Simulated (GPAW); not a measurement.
# Quasiparticle gap of CaC2 (C2/m) in GPAW, part 2 of 2

Aim: the G0W0 gap of CaC2 (C2/m) on LDA, step by step.

GPAW 26.7.0; LDA and many-body steps on it, plane waves. Known limits of the many-body steps: not at the basis limit; coarse k mesh.

So far. Step 3 (Bands along the symmetry lines): The gap is 2.148 eV, +0.028 eV from the run before at this level. Step 4 (Empty states on the mesh, 4×4×2 mesh, 167 bands): On this mesh the gap is 2.191 eV. The earlier step found 2.120 eV, so this mesh misses an edge.

## 5. Screening and self-energy, 4×4×2 mesh, 73 bands, screening to 48 eV

Now the one-shot GW correction: screening in the RPA, then the self-energy of the levels asked for.

This step: G0W0 on LDA, plane waves, PAW.

The input, run.py:

```python
import json
import numpy as np
from gpaw.mpi import world
from gpaw.response.g0w0 import G0W0

gw = G0W0('full.gpw',
    filename='gw',
    kpts=[0, 9, 13],
    bands=(16, 20),
    ecut=48,
    nbands=73,
    integrate_gamma='WS',
    ppa=True)
gw.calculate()
res = {mode: {k: v for k, v in r.items() if k != 'sigma_eskwn'}
       for mode, r in gw.all_results.items()}

if world.rank == 0:
    with open('result.json', 'w') as f:
        json.dump(res, f, default=lambda x: x.tolist())
```

Command:

```sh
$ mpirun -n 4 gpaw python run.py
```

Numbers of over 12 decimals in the logs are rounded to 6 here.

The log of the run:

```text
Using integrator: PointIntegrator
FrequencyGridDescriptor(from 0.000+0.000j to 0.000+27.211j eV, 2 points)
Nonperiodic BCs:  [False False False]
Using integrator: PointIntegrator
FrequencyGridDescriptor(from 0.000+0.000j to 0.000+27.211j eV, 2 points)
Nonperiodic BCs:  [False False False]
  ___  _ _ _
 |   || | | |
 | | || | | |
 |__ ||_____|
 |___|

BZ k-points: Symmetries present (total): 4

  [... matrices ...]
32 k-points: 4 x 4 x 2 Monkhorst-Pack grid + [1/8,1/8,1/4]
14 k-points in the irreducible part of the Brillouin zone
       k-points in crystal coordinates                weights
   0:     0.00000000    0.00000000    0.00000000          1/32
   1:     0.00000000    0.00000000    0.50000000          1/32
   2:     0.25000000   -0.25000000    0.00000000          2/32
   3:     0.25000000   -0.25000000    0.50000000          2/32
   4:     0.25000000    0.00000000    0.00000000          4/32
   5:     0.25000000    0.00000000    0.50000000          4/32
   6:     0.25000000    0.25000000    0.00000000          2/32
   7:     0.25000000    0.25000000    0.50000000          2/32
   8:     0.50000000    0.00000000    0.00000000          2/32
   9:     0.50000000    0.00000000    0.50000000          2/32
          ...
  13:     0.50000000    0.50000000    0.50000000          1/32

Distributing spins, k-points and bands (1 x 3 x 4) over 4 processes
Number of blocks: 1

Quasi particle states:
k-points (IBZ indices): [0, 9, 13]
Band range: (16, 20)
  [... matrices ...]
Computational parameters:
Plane wave cut-off: 48 eV
Number of bands: 73
Coulomb cutoff: None
Broadening: 0.1 eV

fxc modes: GW
Kernel: RPA
Using Godby-Needs plasmon-pole approximation:
  Fitting energy: i*E0, E0 = 1.000 Hartree
Summing all q:

Calculating screened Coulomb potential
No Coulomb truncation
FrequencyGridDescriptor(from 0.000+0.000j to 0.000+27.211j eV, 2 points)
Removing empty qpoint cache files...

Calculating chi0 body with:
    Ground state adapter containing:
    Number of spins: 1
    Number of kpoints: 32
    Number of irreducible kpoints: 14
    Number of completely occupied states: 18
    Number of partially occupied states: 18
    Occupied states memory: 6.64453125 M / cpu

    Linear response parametrization:
    q_c: [0.0, 0.0, 0.0]
    Number of frequency points: 2
    Planewave cutoff: 48.0
    Number of bands: 73
    Number of planewaves: 75
    Broadening (eta): 1e-06
    comm.size: 4
    kncomm.size: 4
    blockcomm.size: 1

    Memory estimate of potentially large arrays:
        chi0_wGG: 0.171661 M / cpu
Integrating chi0 body.

Symmetries of q_c:
    Direct symmetries (Uq -> q): 4
    Indirect symmetries (TUq -> q): 0
In total 4 allowed symmetries.

  [... matrices ...]
14 groups of equivalent kpoints. 56.25% reduction.

Integral kind: response function
Integrating chi0 head and wings.

Symmetries of q_c:
    Direct symmetries (Uq -> q): 4
    Indirect symmetries (TUq -> q): 0
In total 4 allowed symmetries.

  [... matrices ...]
14 groups of equivalent kpoints. 56.25% reduction.

Integral kind: response function wings

Calculating chi0 body with:
    Ground state adapter containing:
    Number of spins: 1
    Number of kpoints: 32
    Number of irreducible kpoints: 14
    Number of completely occupied states: 18
    Number of partially occupied states: 18
    Occupied states memory: 6.64453125 M / cpu

    Linear response parametrization:
[... the further q-points ...]

Results:
f:      Occupation numbers
eps:     KS-eigenvalues [eV]
vxc:     KS vxc [eV]
exx:     Exact exchange [eV]
sigma:   Self-energies [eV]
dsigma:  Self-energy derivatives
Z:       Renormalization factors
qp:      QP-energies [eV]

k-point 0 (0): (0.000, 0.000, 0.000)                GW
band       f     eps     vxc     exx   sigma  dsigma       Z      qp
                                                                   GW
  16   1.000   1.805 -14.859 -18.717   3.563  -0.276   0.783   1.573
  17   1.000   1.962 -14.722 -17.272   2.282  -0.260   0.793   1.749
  18   0.000   5.311 -12.578  -7.046  -3.096  -0.215   0.823   7.316
  19   0.000   6.211 -13.829  -7.847  -3.179  -0.221   0.819   8.505

k-point 1 (9): (0.500, 0.000, 0.500)                GW
band       f     eps     vxc     exx   sigma  dsigma       Z      qp
                                                                   GW
  16   1.000   1.662 -14.920 -18.984   3.670  -0.275   0.784   1.352
  17   1.000   1.786 -15.033 -19.084   3.722  -0.281   0.781   1.530
  18   0.000   4.419 -11.452  -6.502  -2.917  -0.208   0.828   6.101
  19   0.000   6.543 -13.261  -7.645  -3.157  -0.225   0.816   8.550

k-point 2 (13): (0.500, 0.500, 0.500)                GW
band       f     eps     vxc     exx   sigma  dsigma       Z      qp
                                                                   GW
  16   1.000   2.122 -15.328 -19.090   3.499  -0.274   0.785   1.915
  17   1.000   2.228 -15.434 -19.239   3.614  -0.277   0.783   2.079
  18   0.000   6.680 -12.625  -6.193  -3.762  -0.203   0.831   8.899
  19   0.000   7.145 -12.383  -6.293  -3.648  -0.204   0.830   9.172
```

Wall time 48 s (4 MPI ranks of Arm Neoverse V1, shared host); peak memory 1.4 GiB.

Numbers from this step:

```
G0W0 gap on the points computed              : 4.023 eV
least direct G0W0 gap on the computed points : 4.572 eV
Z at the valence top                         : 0.7833
Z at the conduction bottom                   : 0.8275
starting gap on the mesh                     : 2.191 eV
k of the valence top                         : 0.5, 0.5, 0.5
k of the conduction bottom                   : 0.5, 0, 0.5
```

The gap on the mesh goes from 2.19 eV to 4.02 eV, a correction of +1.83 eV. The start differs from the 2.12 eV found before because the two sample other k points.

Limits: finite bands, cutoff and mesh; coarse k mesh. v1 is the top filled band, c1 the lowest empty one. Levels before and after the correction, in eV, zero at the valence-band top of each column:

|  | conduction bottom | valence top |
| --- | --- | --- |
| Kohn-Sham | 2.19 | 0.00 |
| G0W0 | 4.02 | 0.00 |

|  | level | energy (eV) |
| --- | --- | --- |
| Kohn-Sham | (0.5 0 0.5) v2 | -0.566 |
| Kohn-Sham | (0.5 0 0.5) v1 | -0.442 |
| Kohn-Sham | (0.5 0 0.5) c1 | 2.191 |
| Kohn-Sham | (0.5 0 0.5) c2 | 4.315 |
| Kohn-Sham | (0.5 0.5 0.5) v2 | -0.106 |
| Kohn-Sham | (0.5 0.5 0.5) v1 | 0.000 |
| Kohn-Sham | (0.5 0.5 0.5) c1 | 4.452 |
| Kohn-Sham | (0.5 0.5 0.5) c2 | 4.917 |
| G0W0 | (0.5 0 0.5) v2 | -0.726 |
| G0W0 | (0.5 0 0.5) v1 | -0.549 |
| G0W0 | (0.5 0 0.5) c1 | 4.023 |
| G0W0 | (0.5 0 0.5) c2 | 6.471 |
| G0W0 | (0.5 0.5 0.5) v2 | -0.164 |
| G0W0 | (0.5 0.5 0.5) v1 | 0.000 |
| G0W0 | (0.5 0.5 0.5) c1 | 6.820 |
| G0W0 | (0.5 0.5 0.5) c2 | 7.093 |

## 6. Where the time went

Times are wall times on 4 MPI ranks of Arm Neoverse V1, shared host, good to a factor of about two.

| step | time | share | memory (GiB) |
| --- | --- | --- | --- |
| ground state | 95 s | 27 % | 0.88 |
| bands along the symmetry lines | 2 min | 34 % | 0.96 |
| empty states on the mesh | 88 s | 25 % | 1.0 |
| screening and self-energy | 48 s | 14 % | 1.4 |

## 7. Outcome

| Item | Value |
| --- | --- |
| LDA gap | 2.12 eV, indirect |
| G0W0 gap on the mesh | 4.02 eV |
| G0W0 gap over the zone (rigid shift) | 3.95 eV |
| GW settings | 4×4×2 mesh, 73 bands, screening to 48 eV, Godby-Needs plasmon pole |
| known limits | not at the basis limit; coarse k mesh |

**Reading.** G0W0 moves the gap on the mesh from 2.19 eV to 4.02 eV (+1.83 eV), with Z of 0.78 and 0.83 at the edges. The mesh misses the band edges by 0.07 eV in all; a rigid shift gives 3.95 eV for the zone. Only 3 of the mesh's irreducible points were corrected, so a valley elsewhere could overtake. Bands and cutoff are finite, so the gap is not at the basis limit. The miss can reach some tenths of an eV and take either sign; the mesh is an error of its own. These stock PAW sets were not made for GW. In the G0W0 run levels were corrected at 3 k points alone, so a gap called «on the mesh» is the least over those, and an edge elsewhere would be missed. A denser mesh or path gives a starting gap of 2.12 eV: the GW mesh misses a band edge, so its gaps are not the fundamental one. The 4×4×2 mesh is coarse for this cell, which bears on the long-range parts of exchange and screening.

[Paths, hosts, dates, memory and timing lines, banners, echoed tables and standing remarks are left out of the program output.]

[Logs are printed without paths, hosts, clocks, repeated set-up lines and the standing remarks that a program may print on its own settings, such as how far it seeks lower states.]

[Runs of the session that timed out or met a known fault of the program may be left out.]

[Hosts, paths, dates, database ids (printed as entryN), source tags and the programs' standing remarks are cut or masked in the printed files.]
